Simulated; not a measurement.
# Charge state −1 of V_O-Si_P in AlPO4 (P3_121)

Aim: the structure, spin and electronic states of V_O-Si_P in AlPO4 (P3_121) with charge −1. The model is a cell of 72 host atoms with 1 site emptied and Si put on another atom's site.

Method: plane-wave PAW DFT, PBEsol; relaxation and single points of a defect supercell at fixed charge in a uniform background.

## (1) The structure

The cell holds 71 atoms: 12 Al, 11 P, 47 O and 1 Si. Cell: a = 9.958 Å, b = 9.958 Å, c = 11.022 Å, α = 90.0°, β = 90.0°, γ = 120.0°. It derives from AlPO4 (space group P3_121). Nearest the centre at fractional (0.738, 0.707, 0.449): Si60 at 0.76 Å, O62 at 1.92 Å, O71 at 1.93 Å, O64 at 1.94 Å, Al55 at 2.40 Å, O44 at 3.15 Å, Al37 at 3.20 Å, O65 at 3.41 Å. The cell carries charge −1.

Coordinates:

```xyz
71
Lattice="9.9577 0.0000 0.0000 -4.9788 8.6236 0.0000 0.0000 0.0000 11.0222" Properties=species:S:1:pos:R:3 pbc="T T T"
Al    2.3260    0.0000    3.6741
Al   -1.1630    2.0144    7.3481
Al    1.3264    2.2975    0.0000
P     2.3267    0.0000    9.1851
P    -1.1634    2.0150    1.8370
P     1.3261    2.2968    5.5111
O     0.2493    1.7871    1.2808
O     0.8171    3.6341    4.9548
O    -1.0664    3.2024    8.6289
O     2.7387    2.5247    6.0673
O     3.3066    0.6777    2.3933
O     1.4230    1.1094    9.7414
O     1.3434    1.2550    4.3815
O     3.2202    0.5360    8.0555
O     2.9046    2.5208    0.7074
O    -1.1460    3.0568    2.9666
O     0.7308    3.7758   10.3148
O     0.4151    1.7910    6.6407
Al   -0.1634    4.3118    3.6741
Al   -3.6524    6.3262    7.3481
Al   -1.1630    6.6093    0.0000
P    -0.1627    4.3118    9.1851
P    -3.6528    6.3268    1.8370
P    -1.1634    6.6086    5.5111
O    -2.2402    6.0989    1.2808
O    -1.6723    7.9459    4.9548
O    -3.5558    7.5142    8.6289
O     0.2493    6.8365    6.0673
O     0.8171    4.9895    2.3933
O    -1.0664    5.4212    9.7414
O    -1.1460    5.5668    4.3815
O     0.7308    4.8478    8.0555
O     0.4151    6.8326    0.7074
O    -3.6354    7.3686    2.9666
O    -1.7586    8.0877   10.3148
O    -2.0743    6.1028    6.6407
Al    7.3048    0.0000    3.6741
Al    3.8159    2.0144    7.3481
Al    6.3053    2.2975    0.0000
P     7.3056    0.0000    9.1851
P     3.8155    2.0150    1.8370
P     6.3049    2.2968    5.5111
O     5.2281    1.7871    1.2808
O     5.7960    3.6341    4.9548
O     3.9124    3.2024    8.6289
O     7.7175    2.5247    6.0673
O     8.2854    0.6777    2.3933
O     6.4019    1.1094    9.7414
O     6.3223    1.2550    4.3815
O     8.1991    0.5360    8.0555
O     7.8834    2.5208    0.7074
O     3.8329    3.0568    2.9666
O     5.7097    3.7758   10.3148
O     5.3940    1.7910    6.6407
Al    4.8154    4.3118    3.6741
Al    1.3264    6.3262    7.3481
Al    3.8159    6.6093    0.0000
P     4.8161    4.3118    9.1851
P     1.3261    6.3268    1.8370
Si    3.8155    6.6086    5.5111
O     2.7387    6.0989    1.2808
O     3.3066    7.9459    4.9548
O     1.4230    7.5142    8.6289
O     5.2281    6.8365    6.0673
O     5.7960    4.9895    2.3933
O     3.9124    5.4212    9.7414
O     5.7097    4.8478    8.0555
O     5.3940    6.8326    0.7074
O     1.3434    7.3686    2.9666
O     3.2202    8.0877   10.3148
O     2.9046    6.1028    6.6407
```

Known beforehand: the electronic dielectric constant, (2.41, 2.41, 2.45), and the static one, 4.71, computed on the host (DFPT, PBEsol).

The cell's shortest repeat is 10.0 Å.

## (2) Relaxation, PBEsol

Each atom starts 0.03 Å or so off its site in a random direction. Forces are taken at the zone centre alone. The cell holds 1 electron more than the neutral one, with a uniform background that keeps it neutral on the whole.

Contents of qm1.relax/input.yaml:

```yaml
crystal:
  lattice:
    - [4.9788425, 3.0e-08, 0.0]
    - [-2.48942127, 4.31180407, 0.0]
    - [0.0, 0.0, 11.02217138]
  atoms:
    - { symbol: Al, position: [0.46717172, 0.0, 0.33333333] }
    - { symbol: Al, position: [0.0, 0.46717172, 0.66666667] }
    - { symbol: Al, position: [0.53282828, 0.53282828, 0.0] }
    - { symbol: P, position: [0.46732054, 0.0, 0.83333333] }
    - { symbol: P, position: [0.0, 0.46732054, 0.16666667] }
    - { symbol: P, position: [0.53267946, 0.53267946, 0.5] }
    - { symbol: O, position: [0.25729461, 0.41445916, 0.11620082] }
    - { symbol: O, position: [0.58554084, 0.84283545, 0.44953416] }
    - { symbol: O, position: [0.15716455, 0.74270539, 0.78286749] }
    - { symbol: O, position: [0.84283545, 0.58554084, 0.55046584] }
    - { symbol: O, position: [0.74270539, 0.15716455, 0.21713251] }
    - { symbol: O, position: [0.41445916, 0.25729461, 0.88379918] }
    - { symbol: O, position: [0.41536403, 0.29106463, 0.3975139] }
    - { symbol: O, position: [0.70893537, 0.1242994, 0.73084723] }
    - { symbol: O, position: [0.8757006, 0.58463597, 0.06418057] }
    - { symbol: O, position: [0.1242994, 0.70893537, 0.26915277] }
    - { symbol: O, position: [0.58463597, 0.8757006, 0.93581943] }
    - { symbol: O, position: [0.29106463, 0.41536403, 0.6024861] }
  supercell: [2, 2, 1]
  defects: [{ vacancy: 66 }, { substitution: { at: 59, symbol: Si } }]
total_charge: -1
basis:
  ecutwfc: 420
  xc_grid: 2
hamiltonian:
  xc: pbesol
kpoints:
  mp_grid: { grid: [1, 1, 1] }
scf:
  occupations: { method: fixed }
  max_iter: 100
output:
  forces: true
  charged_corrections:
    epsilon: [2.41, 2.41, 2.45]
    static_epsilon: 4.71
    defect_position: [0.737653, 0.706985, 0.448648]
relax:
  f_tol: 0.02
  max_steps: 80
  random_displacement: { amplitude: 0.03, seed: 9137 }
checkpoint:
  write: "../qm1.relax.run"
  compress: false
  write_wavefunctions: true
  write_every: 100000
```

On the command line:

```sh
dft run input.yaml --threads 4 --pin off --max-ram 6594MiB --backend cpu --events-out ev --progress --plain --runs-dir out
```

Numbers of over 12 decimals in the logs are rounded to 6 here.

What it wrote:

```text
[... repeated set-up lines and file paths are left out, and long positions are rounded to six places ...]
Engine: dft, aarch64-unknown-linux-gnu
Pseudopotentials: kind: paw
Pseudopotential: Al, paw, valence charge 3, recommended cutoff 420 eV (normal), Al.paw
Pseudopotential: P, paw, valence charge 5, recommended cutoff 420 eV (normal), P.paw
Pseudopotential: O, paw, valence charge 6, recommended cutoff 420 eV (normal), O.paw
Pseudopotential: Si, paw, valence charge 4, recommended cutoff 420 eV (normal), Si.paw
Functional definition: PBEsol
  exchange = pbesol_x
  correlation = pbesol_c
Crystal: 71 atoms, lattice volume = 946.487 Å³
Basis set: ecut = 420 eV, 18493 PW (Γ), exchange–correlation on 144×144×150 points (8 copies of the dense FFT grid, shifted against one another)
Bands: 260, of which v1, the nominal top of the filled ones, is band 189 counted from 1 (188 counted from 0)
Symmetry: 1 space group operations
k-points: 1
Non-local potential: Al, projectors of the file, l = 0: 2, l = 1: 2, l = 2: 1
Non-local potential: P, projectors of the file, l = 0: 2, l = 1: 2, l = 2: 2
Non-local potential: O, projectors of the file, l = 0: 2, l = 1: 2, l = 2: 1
Non-local potential: Si, projectors of the file, l = 0: 2, l = 1: 2, l = 2: 2
PAW form: soft (Blöchl's): semilocal exchange-correlation on the pseudo side does not see the compensation charge
PAW frozen core: Al, regenerated for the run's functional, and the local potential with it (the file was generated under x = pbe(κ = 0.804, μ = 0.219515), c = pbe(β = 0.066725))
PAW frozen core: P, regenerated for the run's functional, and the local potential with it (the file was generated under x = pbe(κ = 0.804, μ = 0.219515), c = pbe(β = 0.066725))
PAW frozen core: O, regenerated for the run's functional, and the local potential with it (the file was generated under x = pbe(κ = 0.804, μ = 0.219515), c = pbe(β = 0.066725))
PAW frozen core: Si, regenerated for the run's functional, and the local potential with it (the file was generated under x = pbe(κ = 0.804, μ = 0.219515), c = pbe(β = 0.066725))
PAW one-centre angular grid: Al, 110 points (default); XC on 64 Gauss nodes
PAW one-centre angular grid: P, 110 points (default); XC on 64 Gauss nodes
PAW one-centre angular grid: O, 110 points (default); XC on 64 Gauss nodes
PAW one-centre angular grid: Si, 110 points (default); XC on 64 Gauss nodes
Initial density: superposition of atomic densities (neutral atoms scaled as one to the charged cell's electrons: chi_scale 0, normalization atom), corrected by the library's trained network
Initial wavefunctions: pseudopotential atomic-orbital guess
Functional: x = pbesol(κ = 0.804, μ = 0.123457), c = pbesol(β = 0.046)
SCF iter   1: F=—  HF=-41477.967730 eV  |F-HF|=—  |Δ(HF+E_count)|=         —  Δρ=1.77e-2  dr2=3.72e0  ethr=1.77e-3  ⟨swp⟩=6.0  Hψ=959  notcnv=0  defer=69
preconditioner: auto → Resta (q_TF=auto, 2.341 Å⁻¹)  ε∞=3.0  [insulator: Δε(μ)=3.405 eV  Ē_g=16.466 eV  n_scr=212 (ndim 8)  ℏωp=23.5 eV  f_vac=0.128  ε∞_Penn≈3.0]
SCF iter   2: F=—  HF=-41476.878657 eV  |F-HF|=—  |Δ(HF+E_count)|=    1.09e0  Δρ=3.93e-3  dr2=4.95e-1  ethr=9.85e-4  ⟨swp⟩=4.0  Hψ=421  notcnv=0  defer=69
SCF iter   3: F=—  HF=-41476.739823 eV  |F-HF|=—  |Δ(HF+E_count)|=   1.39e-1  Δρ=1.96e-3  dr2=1.25e-1  ethr=1.31e-4  ⟨swp⟩=4.0  Hψ=278  notcnv=0  defer=69
SCF iter   4: F=—  HF=-41476.704837 eV  |F-HF|=—  |Δ(HF+E_count)|=   3.50e-2  Δρ=7.15e-4  dr2=6.95e-3  ethr=3.30e-5  ⟨swp⟩=5.0  Hψ=329  notcnv=0  defer=69
SCF iter   5: F=—  HF=-41476.705619 eV  |F-HF|=—  |Δ(HF+E_count)|=   7.82e-4  Δρ=5.43e-4  dr2=2.40e-3  ethr=1.84e-6  ⟨swp⟩=3.0  Hψ=423  notcnv=0  defer=69
SCF iter   6: F=—  HF=-41476.705467 eV  |F-HF|=—  |Δ(HF+E_count)|=   1.52e-4  Δρ=1.73e-4  dr2=2.68e-4  ethr=6.35e-7  ⟨swp⟩=3.0  Hψ=344  notcnv=0  defer=69
SCF iter   7: F=—  HF=-41476.705507 eV  |F-HF|=—  |Δ(HF+E_count)|=   3.93e-5  Δρ=3.63e-5  dr2=1.60e-5  ethr=7.10e-8  ⟨swp⟩=3.0  Hψ=345  notcnv=0  defer=69
SCF iter   8: F=-41476.705525 eV  HF=-41476.705526 eV  |F-HF|=9.46e-7  |Δ(HF+E_count)|=   1.93e-5  Δρ=2.13e-5  dr2=3.80e-6  ethr=2.65e-9  ⟨swp⟩=6.0  Hψ=745  notcnv=0
SCF 1 converged in 8 iterations: F = -41476.705525 eV  dr2 = 3.80e-6
  greatest PAW one-centre occupation: 0.869 electrons in one spin orbital (limit 2), on the O atom at site 61 (counted from 0), in its partial waves of l = 0
relax step   1: F+E_penalty+E_count = -41476.70552494 eV  Δ(F+E_penalty+E_count) = +0.000e0 eV  max|allowed force component| = 4.523e0 eV/Å  Δτ_max = 0.0000 Å  (8 SCF iters, dr2 threshold 1.00e-5 eV, accepted)
[... the SCF cycles and remarks between the steps are left out from here to the last step ...]
relax step   2: F+E_penalty+E_count = -41478.45181118 eV  Δ(F+E_penalty+E_count) = -1.746e0 eV  max|allowed force component| = 2.445e0 eV/Å  Δτ_max = 0.1985 Å  (6 SCF iters, dr2 threshold 1.00e-4 eV, accepted)
relax step   3: F+E_penalty+E_count = -41479.41507141 eV  Δ(F+E_penalty+E_count) = -9.633e-1 eV  max|allowed force component| = 9.411e-1 eV/Å  Δτ_max = 0.1948 Å  (6 SCF iters, dr2 threshold 1.00e-4 eV, accepted)
relax step   4: F+E_penalty+E_count = -41479.47469177 eV  Δ(F+E_penalty+E_count) = -5.962e-2 eV  max|allowed force component| = 1.010e0 eV/Å  Δτ_max = 0.2000 Å  (6 SCF iters, dr2 threshold 1.00e-4 eV, accepted)
relax step   5: F+E_penalty+E_count = -41479.56037960 eV  Δ(F+E_penalty+E_count) = -8.569e-2 eV  max|allowed force component| = 1.369e-1 eV/Å  Δτ_max = 0.0803 Å  (6 SCF iters, dr2 threshold 1.00e-4 eV, accepted)
relax step   6: F+E_penalty+E_count = -41479.56622239 eV  Δ(F+E_penalty+E_count) = -5.843e-3 eV  max|allowed force component| = 8.055e-2 eV/Å  Δτ_max = 0.0651 Å  (7 SCF iters, dr2 threshold 1.17e-6 eV, accepted)
relax step   7: F+E_penalty+E_count = -41479.56995326 eV  Δ(F+E_penalty+E_count) = -3.731e-3 eV  max|allowed force component| = 5.101e-2 eV/Å  Δτ_max = 0.0218 Å  (7 SCF iters, dr2 threshold 4.06e-7 eV, accepted)
relax step   8: F+E_penalty+E_count = -41479.57024511 eV  Δ(F+E_penalty+E_count) = -2.918e-4 eV  max|allowed force component| = 5.059e-3 eV/Å  Δτ_max = 0.0071 Å  (5 SCF iters, dr2 threshold 9.01e-7 eV, accepted)
iter 1 solved again at ethr=5.92e-11 eV; its pass at ethr=3.10e-3 eV (dr2=2.24e-7 eV) is discarded
SCF iter   1: F=—  HF=-41479.570437 eV  |F-HF|=—  |Δ(HF+E_count)|=         —  Δρ=5.12e-6  dr2=2.24e-7  ethr=5.92e-11  ⟨swp⟩=1.0  Hψ=593  notcnv=0  defer=68
SCF iter   2: F=—  HF=-41479.570245 eV  |F-HF|=—  |Δ(HF+E_count)|=   1.92e-4  Δρ=2.17e-6  dr2=5.66e-8  ethr=2.65e-11  ⟨swp⟩=4.0  Hψ=893  notcnv=0
SCF iter   3: F=-41479.570245 eV  HF=-41479.570245 eV  |F-HF|=1.99e-8  |Δ(HF+E_count)|=   3.07e-8  Δρ=1.22e-6  dr2=1.96e-8  ethr=1.50e-11  ⟨swp⟩=3.0  Hψ=647  notcnv=0
SCF 9 converged in 3 iterations: F = -41479.570245 eV  dr2 = 1.96e-8
relax step   9: F+E_penalty+E_count = -41479.57024518 eV  Δ(F+E_penalty+E_count) = -7.705e-8 eV  max|allowed force component| = 5.035e-3 eV/Å  Δτ_max = 0.0000 Å  (3 SCF iters, accepted)
NSCF: frozen V_eff on 1 k-points
the band table was solved once a step of the walk had ended and its energy, with any forces and stress, was formed, with the checks that follow a solve (1405 applications of the Hamiltonian). They found nothing against the state; [...]
SCF converged after 3 iterations
Free energy (F): -41479.570245 eV
Harris-Foulkes:  -41479.570245 eV  (|F-HF|=1.99e-8)
Internal energy: -41479.570245 eV  (E = F + TS)
E sigma→0 (E₀):  -41479.570245 eV
Fermi energy:    3.826689 eV
--- Per-component energies (eV) ---
  E_band       = -1849.250788
  E_kinetic    = 9571.327833
  E_local      = -24656.887077  (includes V_loc(G=0)·N_el)
  E_nonlocal   = 2759.996833
  E_hartree    = 8920.639209
  E_xc         = -4660.483550
  E_vxc        = -5505.572550  (∫ρ·V_xc dr)
  E_paw        = -19255.025682  (= ΣΔE_a)
  E_vpaw       = -1859.512999  (= ΣTr[D̂ρ^β])
  E_aug_tail   = 0.118882  (compensation charges beyond the density's cutoff)
  E_ewald      = -14161.683511
  E_core_change = 2.426817  (= ΣΔE_core)
  E_smearing   = -0.000000  (= −TS)
  E_closure    = -0.000000  (closes the sum)
  E_deformation_potential = -11.174726  (in the stress; not in F)
  Σ components = -41479.570245   (vs F -41479.570245, Δ=0.00e0)
--- Forces (eV/Å), atoms counted from 1 ---
  atom   1  Al    -0.00090623    -0.00000501     0.00078937
  atom   2  Al     0.00099441    -0.00106574    -0.00038031
  [... 31 atoms left out ...]
  atom  34  O     -0.00084011    -0.00053108    -0.00032139
  [... 2 atoms left out ...]
  atom  37  Al    -0.00210963     0.00087030     0.00074954
  [... 6 atoms left out ...]
  atom  44  O      0.00232749    -0.00315612     0.00041516
  [... 10 atoms left out ...]
  atom  55  Al    -0.00207606     0.00125955     0.00497643
  [... 4 atoms left out ...]
  atom  60  Si    -0.00083395     0.00100716    -0.00307683
  [... 1 atom left out ...]
  atom  62  O      0.00023498    -0.00016734    -0.00063729
  [... 1 atom left out ...]
  atom  64  O      0.00023240     0.00503507     0.00292148
  atom  65  O     -0.00032894     0.00121473     0.00100763
  [... 3 atoms left out ...]
  atom  69  O     -0.00138036     0.00036097    -0.00201368
  [... 1 atom left out ...]
  atom  71  O     -0.00054127     0.00090135    -0.00026318
  max |Σ_I F_I| component: 3.19e-5 eV/Å
--- Charged-cell corrections in eV (Makov–Payne, q = -1.000 e, ε = 4.710) ---
  F (periodic)     = -41479.570245  (uncorrected; the corrections below are reported, never added to it)
  E_corr1          = +0.440740  (monopole, q²α_M/2εL)
  F Makov-Payne    = -41479.129505  (F + E_corr1; no measured alignment; for a localised charge, not one spread in a band: unchecked)
  no potential alignment in this run, which stands beside a crystal: run the host's input off dft write-host-input, and read the two finished runs by dft place-levels (neither reads a slab, a wire or a sheet, whose cell leaves a vacuum)
--- Band table (eV) ---
  k-point 0: bands = ["-18.3561", "-18.2182", "-18.1931", "-18.1600", [... 252 left out ...] "13.2351", "13.2961", "13.3289", "13.4129"]
--- Relaxed structure (9 steps of the walk, 9 accepted, 0 SCFs on fresh bases) ---
  F+E_penalty+E_count = -41479.57024518 eV   max|allowed force component| = 5.035e-3 eV/Å
  atoms:
    - { symbol: Al, position: [0.237970, 0.001871, 0.338622] }
    - { symbol: Al, position: [-0.001501, 0.232735, 0.666594] }
    [... 31 atoms left out ...]
    - { symbol: O, position: [0.072786, 0.862510, 0.265518] }
    [... 2 atoms left out ...]
    - { symbol: Al, position: [0.729096, -0.007884, 0.329518] }
    [... 6 atoms left out ...]
    - { symbol: O, position: [0.790889, 0.415398, 0.445970] }
    [... 10 atoms left out ...]
    - { symbol: Al, position: [0.734443, 0.522369, 0.349513] }
    [... 4 atoms left out ...]
    - { symbol: Si, position: [0.764239, 0.735872, 0.485471] }
    [... 1 atom left out ...]
    - { symbol: O, position: [0.778998, 0.890964, 0.423806] }
    [... 1 atom left out ...]
    - { symbol: O, position: [0.935114, 0.790851, 0.544414] }
    - { symbol: O, position: [0.869972, 0.586890, 0.225363] }
    [... 3 atoms left out ...]
    - { symbol: O, position: [0.552618, 0.865642, 0.256817] }
    [... 1 atom left out ...]
    - { symbol: O, position: [0.637503, 0.680639, 0.596453] }
```

Run time: 44 s. Hardware: 4 threads of Arm Neoverse V1, shared host; peak memory 1.1 GiB; 2.7 min of CPU time.

Step by step:

```
step  energy less that of the first step (eV)  largest force component (eV/Å)
   1                                   0.0000                          4.5227
   2                                  -1.7463                          2.4451
   3                                  -2.7095                          0.9411
   4                                  -2.7692                          1.0098
   5                                  -2.8549                          0.1369
   6                                  -2.8607                          0.0806
   7                                  -2.8644                          0.0510
   8                                  -2.8647                          0.0051
   9                                  -2.8647                          0.0050
```

The atoms that moved most (Å, from the sites as typed, ahead of the random displacement):

```
atom      dx      dy      dz  length
 O62   0.015  -0.263  -0.284   0.387
Si60   0.131  -0.263  -0.160   0.334
Al55  -0.102   0.193   0.178   0.282
 O71   0.055  -0.233  -0.067   0.249
 O69  -0.150   0.096  -0.136   0.224
 O52  -0.036   0.156   0.044   0.166
Al56   0.128  -0.075  -0.071   0.165
 O11   0.024   0.120   0.110   0.164
```

The largest force component ends at 0.0050 eV/Å, within the tolerance of 0.02 eV/Å. The energy fell by 2.86 eV, counted from the randomly displaced start.

The atoms nearest to the centre after the run:

```
atom  distance (Å)
Si60         0.491
 O62         1.687
 O71         1.859
 O64         2.009
Al55         2.125
Al37         3.168
 O44         3.202
 O65         3.286
Al56         3.330
```

(Part 1 of 2 ends here.)

[Logs are printed without paths, hosts, clocks, repeated set-up lines and the standing remarks that a program may print on its own settings, such as how far it seeks lower states.]

[Hosts, paths, dates, database ids (printed as entryN), source tags and the programs' standing remarks are cut or masked in the printed files.]

[A defect's name tells the site on which it was built; relaxed atoms can leave that site.]

[For some hosts the program warned that the k-mesh of the response run may be too coarse for force constants and the static dielectric constant; such warnings are not shown here.]
